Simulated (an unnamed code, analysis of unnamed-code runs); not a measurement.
# F centre in BaF2: optical absorption band, PBE

Subject: F centre in BaF2. Wanted: its optical absorption band, in one set-up (PBE, 96-site cell, measured lattice, 420 eV, k: the zone centre alone). The model is a cell of 96 host atoms with 1 F taken out. The excitation energy is a difference of total energies with one electron moved up within one spin channel. The measured lattice removes the functional's error in the volume.

**The experiment.** Vertical absorption energy: 2.03 eV, by optical absorption (quoted in “Electron-hole and exciton processes in CaF2, SrF2, and BaF2 crystals (Review)”, 2024, P.A. Rodnyi, quoting earlier work (2008)). The calculation is set beside it at the end.

Method: plane-wave PAW DFT, PBE; relaxation of all atoms of a defect supercell, in the unnamed code.

This is a report of a sequence of runs, with most program output left out.

### 1. Starting point

The cell holds 95 atoms: 32 Ba and 63 F. Its edges and angles: a = 12.400 Å, b = 12.400 Å, c = 12.400 Å, α = 90.0°, β = 90.0°, γ = 90.0°. It derives from BaF2 (space group Fm-3m). Nearest the centre at fractional (0.375, 0.375, 0.375): Ba84 at 2.68 Å, Ba15 at 2.68 Å, Ba49 at 2.68 Å, Ba26 at 2.68 Å, F53 at 3.10 Å, F30 at 3.10 Å, F19 at 3.10 Å, F6 at 3.10 Å.

The host's primitive cell comes from a first run (plane-wave PAW DFT, PBE; relaxation of the host's atoms at the measured cell): vectors of 4.384, 4.384 and 4.384 Å. That is 19.86 Å³ an atom. The supercell is built on it.

### 2. Relaxation, charge 0

Every later number rests on the structure around the defect, so the atoms are relaxed at the host's lattice first.

Contents of relax/input.yaml:

```yaml
relax:
  f_tol: 0.02
  max_steps: 80
  escape_saddle: false
crystal:
  lattice:
    - [12.4002, 0.0, 0.0]
    - [0.0, 12.4002, 0.0]
    - [0.0, 0.0, 12.4002]
  atoms:
    - { symbol: Ba, position: [0.0, 0.0, 0.0] }
    - { symbol: Ba, position: [0.0, 0.25, 0.25] }
    - { symbol: Ba, position: [0.25, 0.0, 0.25] }
    - { symbol: Ba, position: [0.25, 0.25, 0.0] }
    - { symbol: F, position: [0.125, 0.125, 0.125] }
    - { symbol: F, position: [0.125, 0.375, 0.375] }
    - { symbol: F, position: [0.375, 0.125, 0.375] }
    - { symbol: F, position: [0.375, 0.375, 0.125] }
    - { symbol: F, position: [0.125, 0.125, 0.375] }
    - { symbol: F, position: [0.125, 0.375, 0.125] }
    - { symbol: F, position: [0.375, 0.125, 0.125] }
[... 3 atom lines left out ...]
    - { symbol: Ba, position: [0.25, 0.25, 0.5] }
    - { symbol: F, position: [0.125, 0.125, 0.625] }
[... 2 atom lines left out ...]
    - { symbol: F, position: [0.375, 0.375, 0.625] }
[... 1 atom line left out ...]
    - { symbol: F, position: [0.125, 0.375, 0.625] }
    - { symbol: F, position: [0.375, 0.125, 0.625] }
    - { symbol: F, position: [0.375, 0.375, 0.875] }
[... 2 atom lines left out ...]
    - { symbol: Ba, position: [0.25, 0.5, 0.25] }
[... 1 atom line left out ...]
    - { symbol: F, position: [0.125, 0.625, 0.125] }
[... 1 atom line left out ...]
    - { symbol: F, position: [0.375, 0.625, 0.375] }
[... 1 atom line left out ...]
    - { symbol: F, position: [0.125, 0.625, 0.375] }
[... 1 atom line left out ...]
    - { symbol: F, position: [0.375, 0.625, 0.125] }
    - { symbol: F, position: [0.375, 0.875, 0.375] }
    - { symbol: Ba, position: [0.0, 0.5, 0.5] }
[... 1 atom line left out ...]
    - { symbol: Ba, position: [0.25, 0.5, 0.75] }
    - { symbol: Ba, position: [0.25, 0.75, 0.5] }
    - { symbol: F, position: [0.125, 0.625, 0.625] }
[... 5 atom lines left out ...]
    - { symbol: F, position: [0.375, 0.625, 0.625] }
[... 2 atom lines left out ...]
    - { symbol: Ba, position: [0.5, 0.25, 0.25] }
[... 2 atom lines left out ...]
    - { symbol: F, position: [0.625, 0.125, 0.125] }
    - { symbol: F, position: [0.625, 0.375, 0.375] }
[... 2 atom lines left out ...]
    - { symbol: F, position: [0.625, 0.125, 0.375] }
    - { symbol: F, position: [0.625, 0.375, 0.125] }
[... 1 atom line left out ...]
    - { symbol: F, position: [0.875, 0.375, 0.375] }
    - { symbol: Ba, position: [0.5, 0.0, 0.5] }
    - { symbol: Ba, position: [0.5, 0.25, 0.75] }
[... 1 atom line left out ...]
    - { symbol: Ba, position: [0.75, 0.25, 0.5] }
    - { symbol: F, position: [0.625, 0.125, 0.625] }
[... 4 atom lines left out ...]
    - { symbol: F, position: [0.625, 0.375, 0.625] }
[... 2 atom lines left out ...]
    - { symbol: Ba, position: [0.5, 0.5, 0.0] }
    - { symbol: Ba, position: [0.5, 0.75, 0.25] }
    - { symbol: Ba, position: [0.75, 0.5, 0.25] }
[... 1 atom line left out ...]
    - { symbol: F, position: [0.625, 0.625, 0.125] }
[... 3 atom lines left out ...]
    - { symbol: F, position: [0.625, 0.625, 0.375] }
[... 3 atom lines left out ...]
    - { symbol: Ba, position: [0.5, 0.5, 0.5] }
[... 3 atom lines left out ...]
    - { symbol: F, position: [0.625, 0.625, 0.625] }
[... 6 atom lines left out ...]
    - { symbol: F, position: [0.875, 0.875, 0.875] }
basis:
  ecutwfc: 420
  xc_grid: 2
hamiltonian:
  xc: pbe
kpoints:
  mp_grid: { grid: [1, 1, 1] }
magnetization:
  spin_polarized: true
  initial_magnetization: 1
  spin_locking: { lock_magnetization: hard }
scf:
  occupations: { method: fermi_dirac, width: 0.01 }
  max_iter: 120
output:
  forces: true
checkpoint:
  write: "../relax.run"
  compress: false
  write_wavefunctions: true
  write_every: 100000
```

On the command line:

```sh
> dft run input.yaml --threads 2 --pin off --max-ram 4710MiB --backend cpu --events-out ev --progress --plain --runs-dir out
```

Elapsed: 4.5 min, on 2 threads of Intel Xeon Platinum 8375C at 2.90GHz (Ice Lake), shared host; peak memory 3.3 GiB; 8.7 min of CPU time.

Relaxation path:

| step | energy less that of the first step (eV) | largest force component (eV/Å) |
| --- | --- | --- |
| 1 | 0.0000 | 0.1240 |
| 2 | 0.2702 | 0.4565 |
| 3 | -0.0186 | 0.0209 |
| 4 | -0.0191 | 0.0023 |

Relaxation step 2 was tried and not accepted.

Forces are held to the 24 operations that the run works with; a distortion that breaks them can't arise in this run.

The atoms that moved most (Å):

| atom | dx | dy | dz | length |
| --- | --- | --- | --- | --- |
| Ba15 | -0.022 | -0.022 | 0.022 | 0.037 |
| Ba26 | -0.022 | 0.022 | -0.022 | 0.037 |
| Ba49 | 0.022 | -0.022 | -0.022 | 0.037 |
| Ba84 | 0.022 | 0.022 | 0.022 | 0.037 |
| F88 | 0.013 | 0.013 | 0.013 | 0.023 |
| F16 | -0.013 | -0.013 | 0.013 | 0.023 |
| F52 | 0.013 | -0.013 | -0.013 | 0.023 |
| F28 | -0.013 | 0.013 | -0.013 | 0.023 |

Neighbours of the ideal centre at the end:

| atom | distance (Å) |
| --- | --- |
| Ba84 | 2.722 |
| Ba15 | 2.722 |
| Ba49 | 2.722 |
| Ba26 | 2.722 |
| F53 | 3.083 |
| F30 | 3.083 |
| F19 | 3.083 |
| F6 | 3.083 |
| F8 | 3.083 |
| F7 | 3.083 |

This step gave:

```
free energy                           : -241504.9640 eV
total moment                          : 1 μB
integral of the absolute spin density : 1.013 μB
spin contamination                    : 4.00e-4
```

The relaxation ends 0.2 meV an atom lower, with a largest force component of 0.0023 eV/Å.

### 3. Ground state

Both spins' levels are needed to pick the two between which the electron moves, so the ground state is solved with empty bands.

This step: plane-wave PAW DFT, PBE; single point of a defect supercell.

Contents of ground/input.yaml:

```yaml
crystal:
  lattice:
    - [12.4002, 0.0, 0.0]
    - [0.0, 12.4002, 0.0]
    - [0.0, 0.0, 12.4002]
  atoms:
    - { symbol: Ba, position: [2.6814e-05, 2.6814e-05, 2.6814e-05] }
    - { symbol: Ba, position: [0.000263384, 0.250061166, 0.250061166] }
[... 3 atom lines left out ...]
    - { symbol: F, position: [0.126338479, 0.375, 0.375] }
    - { symbol: F, position: [0.375, 0.126338479, 0.375] }
    - { symbol: F, position: [0.375, 0.375, 0.126338479] }
[... 6 atom lines left out ...]
    - { symbol: Ba, position: [0.248265166, 0.248265166, 0.501734834] }
[... 3 atom lines left out ...]
    - { symbol: F, position: [0.375, 0.375, 0.623661521] }
[... 6 atom lines left out ...]
    - { symbol: Ba, position: [0.248265166, 0.501734834, 0.248265166] }
[... 3 atom lines left out ...]
    - { symbol: F, position: [0.375, 0.623661521, 0.375] }
[... 15 atom lines left out ...]
    - { symbol: F, position: [0.375494349, 0.625339865, 0.625339865] }
[... 2 atom lines left out ...]
    - { symbol: Ba, position: [0.501734834, 0.248265166, 0.248265166] }
[... 3 atom lines left out ...]
    - { symbol: F, position: [0.623661521, 0.375, 0.375] }
[... 15 atom lines left out ...]
    - { symbol: F, position: [0.625339865, 0.375494349, 0.625339865] }
[... 14 atom lines left out ...]
    - { symbol: Ba, position: [0.501734834, 0.501734834, 0.501734834] }
[... 10 atom lines left out ...]
    - { symbol: F, position: [0.875, 0.875, 0.875] }
basis:
  ecutwfc: 420
  xc_grid: 2
hamiltonian:
  xc: pbe
kpoints:
  mp_grid: { grid: [1, 1, 1] }
magnetization:
  spin_polarized: true
  initial_magnetization: 1
  spin_locking: { lock_magnetization: hard }
scf:
  occupations: { method: fermi_dirac, width: 0.01 }
  max_iter: 120
  n_extra_bands: 30
  lower_state_search: "off"
output:
  forces: true
  eigenvalues: true
  eigenstates: { localisation: true }
checkpoint:
  read: "../relax.run"
  write: "../ground.run"
  compress: false
  write_wavefunctions: true
  write_every: 100000
```

Elapsed: 40 s, on 2 threads; peak memory 3.9 GiB.

Read from the output:

```yaml
free_energy: -241504.9640 eV
total_moment: 1 μB
integral_of_the_absolute_spin_density: 1.013 μB
spin_contamination: 4.00e-4
```

States next to the filling edge at the first k-point, on the run's own zero (eigenstates.tsv). The participation number counts the atoms that a state is spread over, of 95; bands count from 0.

| spin | band | energy (eV) | occupation | participation | largest share on | share |
| --- | --- | --- | --- | --- | --- | --- |
| down | 374 | 3.088 | 1.00 | 49.6 | F94 | 0.04 |
| down | 375 | 3.088 | 1.00 | 48.6 | F41 | 0.04 |
| down | 376 | 3.088 | 1.00 | 49.3 | F58 | 0.04 |
| down | 377 | 3.091 | 1.00 | 49.3 | F59 | 0.04 |
| down | 378 | 3.091 | 1.00 | 48.0 | F23 | 0.04 |
| down | 379 | 3.091 | 1.00 | 49.5 | F59 | 0.04 |
| down | 380 | 9.537 | 0.00 | 24.3 | Ba15 | 0.08 |
| down | 381 | 10.268 | 0.00 | 46.3 | Ba15 | 0.06 |
| down | 382 | 10.325 | 0.00 | 58.2 | Ba15 | 0.05 |
| down | 383 | 10.325 | 0.00 | 56.1 | Ba84 | 0.05 |
| down | 384 | 10.325 | 0.00 | 58.5 | Ba49 | 0.05 |
| up | 375 | 3.087 | 1.00 | 48.9 | F41 | 0.04 |
| up | 376 | 3.087 | 1.00 | 49.2 | F79 | 0.04 |
| up | 377 | 3.090 | 1.00 | 48.2 | F23 | 0.04 |
| up | 378 | 3.090 | 1.00 | 49.4 | F23 | 0.03 |
| up | 379 | 3.090 | 1.00 | 47.7 | F59 | 0.04 |
| up | 380 | 8.694 | 1.00 | 10.0 | Ba15 | 0.14 |
| up | 381 | 10.073 | 0.00 | 87.0 | Ba15 | 0.02 |
| up | 382 | 10.266 | 0.00 | 39.5 | Ba26 | 0.07 |
| up | 383 | 10.266 | 0.00 | 38.2 | Ba84 | 0.07 |
| up | 384 | 10.266 | 0.00 | 40.3 | Ba15 | 0.07 |
| up | 385 | 10.555 | 0.00 | 61.7 | Ba62 | 0.04 |

Under PBE at the zone centre alone, the highest filled state is spin up, spread over 10 of 95 atoms, and the lowest empty one, 0.84 eV above it, is spin down, spread over 24 of 95 atoms.

The atoms' spheres hold 0.17 of the 1 μB, none over 0.03 μB.

### 4. Excited state at the ground state's structure

One electron is moved to the upper level and held there by its overlap; at the ground state's structure the energy difference is the vertical absorption.

This step: plane-wave PAW DFT, PBE; single point of a defect supercell.

excited/input.yaml, as its differences from ground/input.yaml of step 3:

```diff
@@ -44,4 +44,9 @@
 scf:
-  occupations: { method: fermi_dirac, width: 0.01 }
-  max_iter: 120
+  occupations:
+    method: fermi_dirac
+    width: 0.01
+    excite:
+      from: { channel: up, k: 0, band: v1, track: overlap }
+      to: { channel: up, k: 0, band: [c2, c4], track: overlap }
+  max_iter: 150
   n_extra_bands: 30
@@ -50,7 +55,5 @@
   forces: true
-  eigenvalues: true
-  eigenstates: { localisation: true }
 checkpoint:
-  read: "../relax.run"
-  write: "../ground.run"
+  read: "../ground.run"
+  write: "../excited.run"
   compress: false
```

Elapsed: 99 s, on 2 threads; peak memory 4 GiB; 3.1 min of CPU time.

Read from the output:

- free energy: -241503.3371 eV
- total moment: 1 μB
- integral of the absolute spin density: 1.010 μB
- spin contamination: 3.96e-4

### 5. Results

| Item | Value |
| --- | --- |
| difference of the two Kohn-Sham levels | 1.57 eV |
| vertical absorption energy | 1.63 eV |
| time of the whole chain | 6.8 min on 2 threads |

In words: Vertical absorption energy: computed 1.63 eV, measured 2.03 eV; 0.40 eV below the measurement. The excited 2p-like state of an F centre is diffuse and lies near the conduction band, so small cells and semilocal functionals mix it with band states. The measured peak is a vertical transition broadened by phonons.

[Logs are printed without paths, hosts, clocks, repeated set-up lines and the standing remarks that a program may print on its own settings, such as how far it seeks lower states.]

[Hosts, paths, dates, database ids (printed as entryN), source tags and the programs' standing remarks are cut or masked in the printed files.]

[For some hosts the program warned that the k-mesh of the response run may be too coarse for force constants and the static dielectric constant; such warnings are not shown here.]
